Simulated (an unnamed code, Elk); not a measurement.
# GeSe2 (model structure) sheet: optical absorption

A sheet has no bulk dielectric constant, so the results for GeSe2 (model structure) are given per area. The cell was made here by substitution or stacking, whether or not such a phase is known. The cell is first relaxed with the unnamed code.

Method: DFT, LDA, all-electron APW+lo, Dirac cores, scalar-relativistic bands, independent-particle optical response without local fields, in Elk 11.2.3 (patched build).

## (1) Set-up

The cell holds 3 atoms: 2 Se and 1 Ge. Its edges and angles: a = 3.639 Å, b = 3.639 Å, c = 29.636 Å, α = 90.0°, β = 90.0°, γ = 120.0°. All Sn replaced by Ge in a single layer of SnSe2. Vacuum lies along c. The height across the vacuum is the one that the program set for its solve, not the one typed.

## (2) Relaxation

The structure was built or cut out here, so it is relaxed before any spectrum is computed.

This step: DFT, LDA, plane-wave PAW, default files, scalar-relativistic, relaxation (unnamed code).

Contents of input.yaml:

```yaml
crystal:
  lattice:
    - [3.63905251, 0.0, 0.0]
    - [-1.81952625, 3.15151191, 0.0]
    - [0.0, 0.0, 19.055728]
  atoms:
    - { symbol: Se, position: [0.33333333, 0.66666667, 0.42343883] }
    - { symbol: Se, position: [0.66666667, 0.33333333, 0.57656117] }
    - { symbol: Ge, position: [0.0, 0.0, 0.5] }
  periodic: [true, true, false]
kpoints:
  mp_grid: { grid: [7, 7, 1] }
scf:
  occupations: { method: fermi_dirac, width: 0.05 }
hamiltonian:
  xc: lda
output:
  forces: true
  stress: true
relax:
  f_tol: 0.02
  max_steps: 50
  cell: {}
```

Launch:

```console
$ dft run input.yaml --threads 2 --pin off --max-ram 5120MiB --backend cpu --events-out ev --progress --plain --runs-dir out
```

Numbers of over 12 decimals in the logs are rounded to 6 here.

Output:

```text
Warning: crystal.periodic: the lattice vector that does not repeat stood 0.000° off the slab's normal, 19.056 Å along it as the deck builds it. The run solves the slab on a vector along the normal, 29.636 Å long, with every atom where it was (on the deck's vector they left 16.14 Å outside them, and the widest stretch free of ions among them is 1.46 Å). A fractional position that the run reports is one of the run's ce [...]
crystal.periodic: the lattice vector that does not repeat stood 0.000° off the slab's normal, 19.056 Å along it as the deck builds it. The run solves the slab on a vector along the normal, 29.636 Å long, with every atom where it was (on the deck's vector they left 16.14 Å outside them, and the widest stretch free of ions among them is 1.46 Å). A fractional position that the run reports is one of the run's cell, which [...]
Engine: dft, aarch64-unknown-linux-gnu
Pseudopotentials: kind: paw
Pseudopotential: Se, paw, valence charge 16, recommended cutoff 420 eV (normal), Se.paw
Pseudopotential: Ge, paw, valence charge 14, recommended cutoff 420 eV (normal), Ge.paw
Functional definition: SPW92
  exchange = slater_x
  correlation = pw_c
Crystal: 3 atoms, lattice volume = 339.878 Å³
Basis set: ecut = 420 eV, 6543 PW (Γ)
Bands: 28, of which v1, the nominal top of the filled ones, is band 23 counted from 1 (22 counted from 0)
Symmetry: 12 space group operations
Space group: P-3m1 (ITA 164), of the structure as read, at distance tolerance 7.0e-5 Å
k-points: 8 of 49
Non-local potential: Se, projectors of the file, l = 0: 2, l = 1: 2, l = 2: 3, l = 3: 1
Non-local potential: Ge, projectors of the file, l = 0: 2, l = 1: 2, l = 2: 3, l = 3: 1
PAW form: soft (Blöchl's): semilocal exchange-correlation on the pseudo side does not see the compensation charge
PAW frozen core: Se, regenerated for the run's functional, and the local potential with it (the file was generated under x = pbe(κ = 0.804, μ = 0.219515), c = pbe(β = 0.066725))
PAW frozen core: Ge, regenerated for the run's functional, and the local potential with it (the file was generated under x = pbe(κ = 0.804, μ = 0.219515), c = pbe(β = 0.066725))
PAW one-centre angular grid: Se, 590 points (default); XC on 64 Gauss nodes
PAW one-centre angular grid: Ge, 590 points (default); XC on 64 Gauss nodes
Initial density: superposition of atomic densities (neutral atoms: chi_scale 0, normalization atom), corrected by the library's trained network
Initial wavefunctions: pseudopotential atomic-orbital guess
Functional: x = slater, c = lda
SCF iter   1: F=—  HF=-14982.444991 eV  |F-HF|=—  |Δ(HF+E_count)|=         —  Δρ=2.01e-3  dr2=9.35e-3  ethr=1.77e-3  ⟨swp⟩=12.8  Hψ=1354  notcnv=0
preconditioner: auto → LDOS  [metal: Δε(μ)=0.095 eV  Ē_g=10.044 eV  σ=0.050 eV  W_gap=0.44  n_scr=18 (ndim 8)  ℏωp=8.1 eV  f_vac=0.776  D(μ)=2.03/eV (n_scr^D=8)  β→1.0]
SCF iter   2: F=—  HF=-14982.443440 eV  |F-HF|=—  |Δ(HF+E_count)|=   1.55e-3  Δρ=6.38e-4  dr2=3.91e-3  ethr=2.03e-5  ⟨swp⟩=3.9  Hψ=650  notcnv=0  defer=2
SCF iter   3: F=—  HF=-14982.442262 eV  |F-HF|=—  |Δ(HF+E_count)|=   1.18e-3  Δρ=2.97e-4  dr2=2.41e-4  ethr=8.49e-6  ⟨swp⟩=2.5  Hψ=404  notcnv=0  defer=2
SCF iter   4: F=—  HF=-14982.442184 eV  |F-HF|=—  |Δ(HF+E_count)|=   7.80e-5  Δρ=4.42e-5  dr2=8.10e-6  ethr=5.24e-7  ⟨swp⟩=3.4  Hψ=474  notcnv=0  defer=2
SCF iter   5: F=—  HF=-14982.442167 eV  |F-HF|=—  |Δ(HF+E_count)|=   1.67e-5  Δρ=2.39e-5  dr2=1.43e-6  ethr=1.76e-8  ⟨swp⟩=3.8  Hψ=529  notcnv=0  defer=2
SCF iter   6: F=-14982.442166 eV  HF=-14982.442166 eV  |F-HF|=3.91e-8  |Δ(HF+E_count)|=   7.41e-7  Δρ=4.64e-6  dr2=6.28e-8  ethr=2.17e-10  ⟨swp⟩=4.8  Hψ=1162  notcnv=0
SCF 1 converged in 6 iterations: F = -14982.442166 eV  dr2 = 6.28e-8
  greatest PAW one-centre occupation: 1.000 electrons in one spin orbital (limit 2), on the Se atom at site 1 (counted from 0), in its partial waves of l = 2
relax step   1: F+E_penalty+E_count = -14982.44216625 eV  Δ(F+E_penalty+E_count) = +0.000e0 eV  max|allowed force component| = 1.779e-1 eV/Å  Δτ_max = 0.0000 Å  P = -2.488 N/m  Ω = 339.878 Å³  fix = [c, alpha, beta]  reactions: c +0.000 N/m  (6 SCF iters, dr2 threshold 1.00e-7 eV, accepted)
Crystal: 3 atoms, lattice volume = 317.135 Å³
Basis set: ecut = 420 eV, 6153 PW (Γ)
Initial density: handed on by an earlier stage of this run
Initial wavefunctions: those handed on with the density
iter 1 solved again at ethr=6.20e-5 eV; its pass at ethr=3.10e-3 eV (dr2=2.85e-2 eV) is discarded
SCF iter   1: F=—  HF=-14982.497154 eV  |F-HF|=—  |Δ(HF+E_count)|=         —  Δρ=2.62e-3  dr2=3.02e-2  ethr=6.20e-5  ⟨swp⟩=3.1  Hψ=1441  notcnv=0
preconditioner: auto → LDOS  [metal: Δε(μ)=0.154 eV  Ē_g=10.063 eV  σ=0.050 eV  W_gap=0.46  n_scr=18 (ndim 8)  ℏωp=8.3 eV  f_vac=0.766  D(μ)=1.48/eV (n_scr^D=8)  β→1.0]
SCF iter   2: F=—  HF=-14982.493296 eV  |F-HF|=—  |Δ(HF+E_count)|=   3.86e-3  Δρ=1.52e-3  dr2=2.59e-2  ethr=6.20e-5  ⟨swp⟩=4.2  Hψ=601  notcnv=0
SCF iter   3: F=—  HF=-14982.487263 eV  |F-HF|=—  |Δ(HF+E_count)|=   6.03e-3  Δρ=3.05e-4  dr2=1.01e-3  ethr=5.62e-5  ⟨swp⟩=3.1  Hψ=358  notcnv=0
SCF iter   4: F=—  HF=-14982.487126 eV  |F-HF|=—  |Δ(HF+E_count)|=   1.37e-4  Δρ=5.91e-5  dr2=9.66e-6  ethr=2.20e-6  ⟨swp⟩=3.0  Hψ=394  notcnv=0
SCF iter   5: F=—  HF=-14982.487108 eV  |F-HF|=—  |Δ(HF+E_count)|=   1.82e-5  Δρ=2.33e-5  dr2=1.68e-6  ethr=2.10e-8  ⟨swp⟩=3.0  Hψ=475  notcnv=0
SCF iter   6: F=-14982.487107 eV  HF=-14982.487107 eV  |F-HF|=2.25e-7  |Δ(HF+E_count)|=   9.06e-7  Δρ=5.54e-6  dr2=4.77e-8  ethr=6.52e-10  ⟨swp⟩=7.1  Hψ=1036  notcnv=0
SCF 2 converged in 6 iterations: F = -14982.487107 eV  dr2 = 4.77e-8
relax step   2: F+E_penalty+E_count = -14982.48710711 eV  Δ(F+E_penalty+E_count) = -4.494e-2 eV  max|allowed force component| = 5.080e-1 eV/Å  Δτ_max = 0.1091 Å  P = -0.604 N/m  Ω = 317.135 Å³  energy of the carried Pulay correction = +9.777e-4 eV  fix = [c, alpha, beta]  reactions: c -0.000 N/m  (6 SCF iters, dr2 threshold 3.00e-7 eV, accepted)
Crystal: 3 atoms, lattice volume = 320.734 Å³
Basis set: ecut = 420 eV, 6225 PW (Γ)
iter 1 solved again at ethr=7.83e-6 eV; its pass at ethr=3.10e-3 eV (dr2=3.60e-3 eV) is discarded
SCF iter   1: F=—  HF=-14982.512580 eV  |F-HF|=—  |Δ(HF+E_count)|=         —  Δρ=1.10e-3  dr2=3.23e-3  ethr=7.83e-6  ⟨swp⟩=3.4  Hψ=1383  notcnv=0
preconditioner: auto → LDOS  [metal: Δε(μ)=0.098 eV  Ē_g=10.170 eV  σ=0.050 eV  W_gap=0.45  n_scr=18 (ndim 8)  ℏωp=8.3 eV  f_vac=0.771  D(μ)=2.21/eV (n_scr^D=10)  β→1.0]
SCF iter   2: F=—  HF=-14982.511638 eV  |F-HF|=—  |Δ(HF+E_count)|=   9.42e-4  Δρ=3.74e-4  dr2=5.12e-4  ethr=7.02e-6  ⟨swp⟩=3.4  Hψ=492  notcnv=0
SCF iter   3: F=—  HF=-14982.511520 eV  |F-HF|=—  |Δ(HF+E_count)|=   1.18e-4  Δρ=8.81e-5  dr2=4.43e-5  ethr=1.11e-6  ⟨swp⟩=3.0  Hψ=462  notcnv=0
SCF iter   4: F=—  HF=-14982.511489 eV  |F-HF|=—  |Δ(HF+E_count)|=   3.11e-5  Δρ=2.46e-5  dr2=3.53e-6  ethr=9.63e-8  ⟨swp⟩=3.0  Hψ=457  notcnv=0
SCF iter   5: F=-14982.511489 eV  HF=-14982.511489 eV  |F-HF|=1.23e-8  |Δ(HF+E_count)|=   3.74e-7  Δρ=6.69e-6  dr2=1.91e-7  ethr=6.52e-10  ⟨swp⟩=5.1  Hψ=1152  notcnv=0
SCF 3 converged in 5 iterations: F = -14982.511489 eV  dr2 = 1.91e-7
relax step   3: F+E_penalty+E_count = -14982.51148873 eV  Δ(F+E_penalty+E_count) = -2.438e-2 eV  max|allowed force component| = 8.263e-2 eV/Å  Δτ_max = 0.0492 Å  P = -0.508 N/m  Ω = 320.734 Å³  energy of the carried Pulay correction = +8.185e-4 eV  fix = [c, alpha, beta]  reactions: c -0.000 N/m  (5 SCF iters, dr2 threshold 3.00e-7 eV, accepted)
[...]
relax step   4: F+E_penalty+E_count = -14982.51318723 eV  Δ(F+E_penalty+E_count) = -1.699e-3 eV  max|allowed force component| = 8.320e-5 eV/Å  Δτ_max = 0.0046 Å  P = -0.064 N/m  Ω = 318.701 Å³  energy of the carried Pulay correction = +9.082e-4 eV  fix = [c, alpha, beta]  reactions: c -0.000 N/m  (5 SCF iters, dr2 threshold 3.00e-7 eV, accepted)
[...]
relax step   5: F+E_penalty+E_count = -14982.51323411 eV  Δ(F+E_penalty+E_count) = -4.687e-5 eV  max|allowed force component| = 6.193e-4 eV/Å  Δτ_max = 0.0007 Å  P = +0.000 N/m  Ω = 318.285 Å³  energy of the carried Pulay correction = +9.266e-4 eV  fix = [c, alpha, beta]  reactions: c +0.000 N/m  (4 SCF iters, dr2 threshold 6.14e-9 eV, accepted)
Initial wavefunctions: pseudopotential atomic-orbital guess (no wavefunctions were taken with the density)
iter 1 solved again at ethr=9.51e-7 eV; its pass at ethr=3.10e-3 eV (dr2=4.38e-4 eV) is discarded
SCF iter   1: F=—  HF=-14982.512339 eV  |F-HF|=—  |Δ(HF+E_count)|=         —  Δρ=2.63e-5  dr2=3.73e-7  ethr=9.51e-7  ⟨swp⟩=4.9  Hψ=2037  notcnv=0
eigensolver tolerance schedule: the retry pair's looser diagonalisation over-reported the residual by 1172.40 of it (diagonalisation noise at 0.56 of the residual, at the tolerance the schedule requests for it); recorded, not acted on — ethr = c·dr2/N_el stays at c = 1.0e-1
SCF iter   2: F=—  HF=-14982.512322 eV  |F-HF|=—  |Δ(HF+E_count)|=   1.74e-5  Δρ=1.24e-5  dr2=2.66e-7  ethr=8.11e-10  ⟨swp⟩=4.4  Hψ=586  notcnv=0
SCF iter   3: F=—  HF=-14982.512321 eV  |F-HF|=—  |Δ(HF+E_count)|=   7.68e-7  Δρ=3.23e-6  dr2=1.77e-8  ethr=5.77e-10  ⟨swp⟩=2.6  Hψ=416  notcnv=0
SCF iter   4: F=—  HF=-14982.512321 eV  |F-HF|=—  |Δ(HF+E_count)|=   3.97e-8  Δρ=5.71e-7  dr2=1.11e-9  ethr=3.86e-11  ⟨swp⟩=3.2  Hψ=482  notcnv=0
SCF iter   5: F=—  HF=-14982.512321 eV  |F-HF|=—  |Δ(HF+E_count)|=   1.36e-9  Δρ=1.64e-7  dr2=3.70e-11  ethr=2.41e-12  ⟨swp⟩=3.0  Hψ=476  notcnv=0
SCF iter   6: F=-14982.512321 eV  HF=-14982.512321 eV  |F-HF|=1.27e-11  |Δ(HF+E_count)|=  1.67e-10  Δρ=1.50e-8  dr2=4.60e-13  ethr=1.00e-12  ⟨swp⟩=9.0  Hψ=1222  notcnv=0
SCF 6 converged in 6 iterations: F = -14982.512321 eV  dr2 = 4.60e-13
relax step   6: F+E_penalty+E_count = -14982.51232074 eV  Δ(F+E_penalty+E_count) = +9.134e-4 eV  max|allowed force component| = 8.092e-4 eV/Å  Δτ_max = 0.0000 Å  P = -0.001 N/m  Ω = 318.285 Å³  fix = [c, alpha, beta]  reactions: c -0.000 N/m  stress off target by 5.81e-4 N/m on what of the cell is left free  SCF on the basis re-selected at this cell (its energy is not comparable with the rows above)  (6 SCF iters)
basis re-selected at this cell: Δ(F+E_penalty+E_count) = +9.134e-4 eV, ΔP = -0.001 N/m vs the last step (what re-selecting the basis moved, of the pressure what is left beyond the Pulay correction that the steps carried, after the strain that the cell walked since its last selection, with what the two solves' SCF thresholds leave and, on support functions, any second-order correction that the steps lacked; it is no measure of the basis error at this ecutwfc). The dense FFT grid was sized anew with the basis: this SCF ran on 24×24×200 points, the steps before it on 25×25×200, so part of this shift can come from that change (see relax.cell in the input reference). [rest of the remark cut]
SCF converged after 6 iterations
Free energy (F): -14982.512321 eV
Harris-Foulkes:  -14982.512321 eV  (|F-HF|=1.27e-11)
Internal energy: -14982.495663 eV  (E = F + TS)
E sigma→0 (E₀):  -14982.503992 eV
Entropy (-TS):   -0.016658 eV (-5.553 meV/atom)
Fermi energy:    -5.694022 eV
--- Per-component energies (eV) ---
  E_band       = -1553.366553
  E_kinetic    = 351.004453
  E_local      = -111331.619963  (includes V_loc(G=0)·N_el)
  E_nonlocal   = -755.518896
  E_hartree    = 55168.357691
  E_xc         = -282.530159
  E_vxc        = -262.335740  (∫ρ·V_xc dr)
  E_paw        = -5596.206853  (= ΣΔE_a)
  E_vpaw       = 108.389197  (= ΣTr[D̂ρ^β])
  E_aug_tail   = -0.000958  (compensation charges beyond the density's cutoff)
  E_ewald      = 47457.675972
  E_core_change = 6.343051  (= ΣΔE_core)
  E_smearing   = -0.016658  (= −TS)
  E_closure    = 0.000000  (closes the sum)
  Σ components = -14982.512321   (vs F -14982.512321, Δ=0.00e0)
--- Forces (eV/Å), atoms counted from 1 ---
  atom   1  Se     0.00000000     0.00000000    -0.00080916
  atom   2  Se     0.00000000    -0.00000000     0.00080916
  atom   3  Ge     0.00000000     0.00000000     0.00000000
  max |Σ_I F_I| component: 2.31e-18 eV/Å
--- 2D stress c σ (N/m, compression-positive) ---
       -0.000581       0.000000       0.000000
        0.000000      -0.000581       0.000000
        0.000000       0.000000      -0.000000
  P = ½ c Tr σ = -0.0006 N/m
--- Relaxed structure (5 steps of the walk, 5 accepted, 1 SCFs on fresh bases) ---
  F+E_penalty+E_count = -14982.51232074 eV   max|allowed force component| = 8.092e-4 eV/Å   (the final SCF, on the basis selected at the relaxed cell)
  cell:  # Å, volume = 318.2853 Å³
    - [3.521561, -2.7935492276940366e-9, 0]
    - [-1.760781, 3.049762, 0]
    - [0, 0, 29.635715]
  atoms:
    - { symbol: Se, position: [0.333333, 0.666667, 0.270380] }
    - { symbol: Se, position: [0.666667, 0.333333, 0.372619] }
    - { symbol: Ge, position: [0, 0, 0.321499] }
```

Elapsed: 10 s, on 2 threads of Arm Neoverse V2, shared host; peak memory 0.51 GiB; 19 s of CPU time.

With the open boundary the program solves in a cell lengthened to 29.6 Å along the normal; volumes below are of that cell.

Relaxation path:

```csv
step,energy less that of the first step (eV),largest force component (eV/Å),volume (Å³)
1,0.0000,0.1779,339.88
2,-0.0449,0.5080,317.14
3,-0.0693,0.0826,320.73
4,-0.0710,0.0001,318.70
5,-0.0711,0.0006,318.29
6*,-0.0702,0.0008,318.29
```

Relaxation steps marked * repeat the geometry before them on a plane-wave basis chosen anew for their cell, so energy and pressure can jump there.

Forces are held to the 12 operations that the run works with; a distortion that breaks them can't arise in this run.

```csv
cell as run,before,after,change
a (Å),3.639,3.522,-3.2 %
b (Å),3.639,3.522,-3.2 %
```

The atoms that moved most (Å, along periodic axes as changes of fractional coordinates times the final cell, across vacuum about the mean position):

```csv
atom,dx,dy,dz,length
Se1,0.000,0.000,-0.056,0.056
Se2,0.000,0.000,0.056,0.056
```

Final coordinates:

```xyz
3
Lattice="3.5216 0.0000 0.0000 -1.7608 3.0498 0.0000 0.0000 0.0000 29.6357" Properties=species:S:1:pos:R:3
Se    0.0000    2.0332    8.0129
Se    1.7608    1.0166   11.0428
Ge    0.0000    0.0000    9.5279
```

The relaxation ends with a largest force component of 8.1e-4 eV/Å.

(Part 1 of 2 ends here.)

[Machine, clock and banner lines and Python warnings are left out of the logs.]

[Logs are printed without paths, hosts, clocks, repeated set-up lines and the standing remarks that a program may print on its own settings, such as how far it seeks lower states.]

[Hosts, paths, dates, database ids (printed as entryN), source tags and the programs' standing remarks are cut or masked in the printed files.]
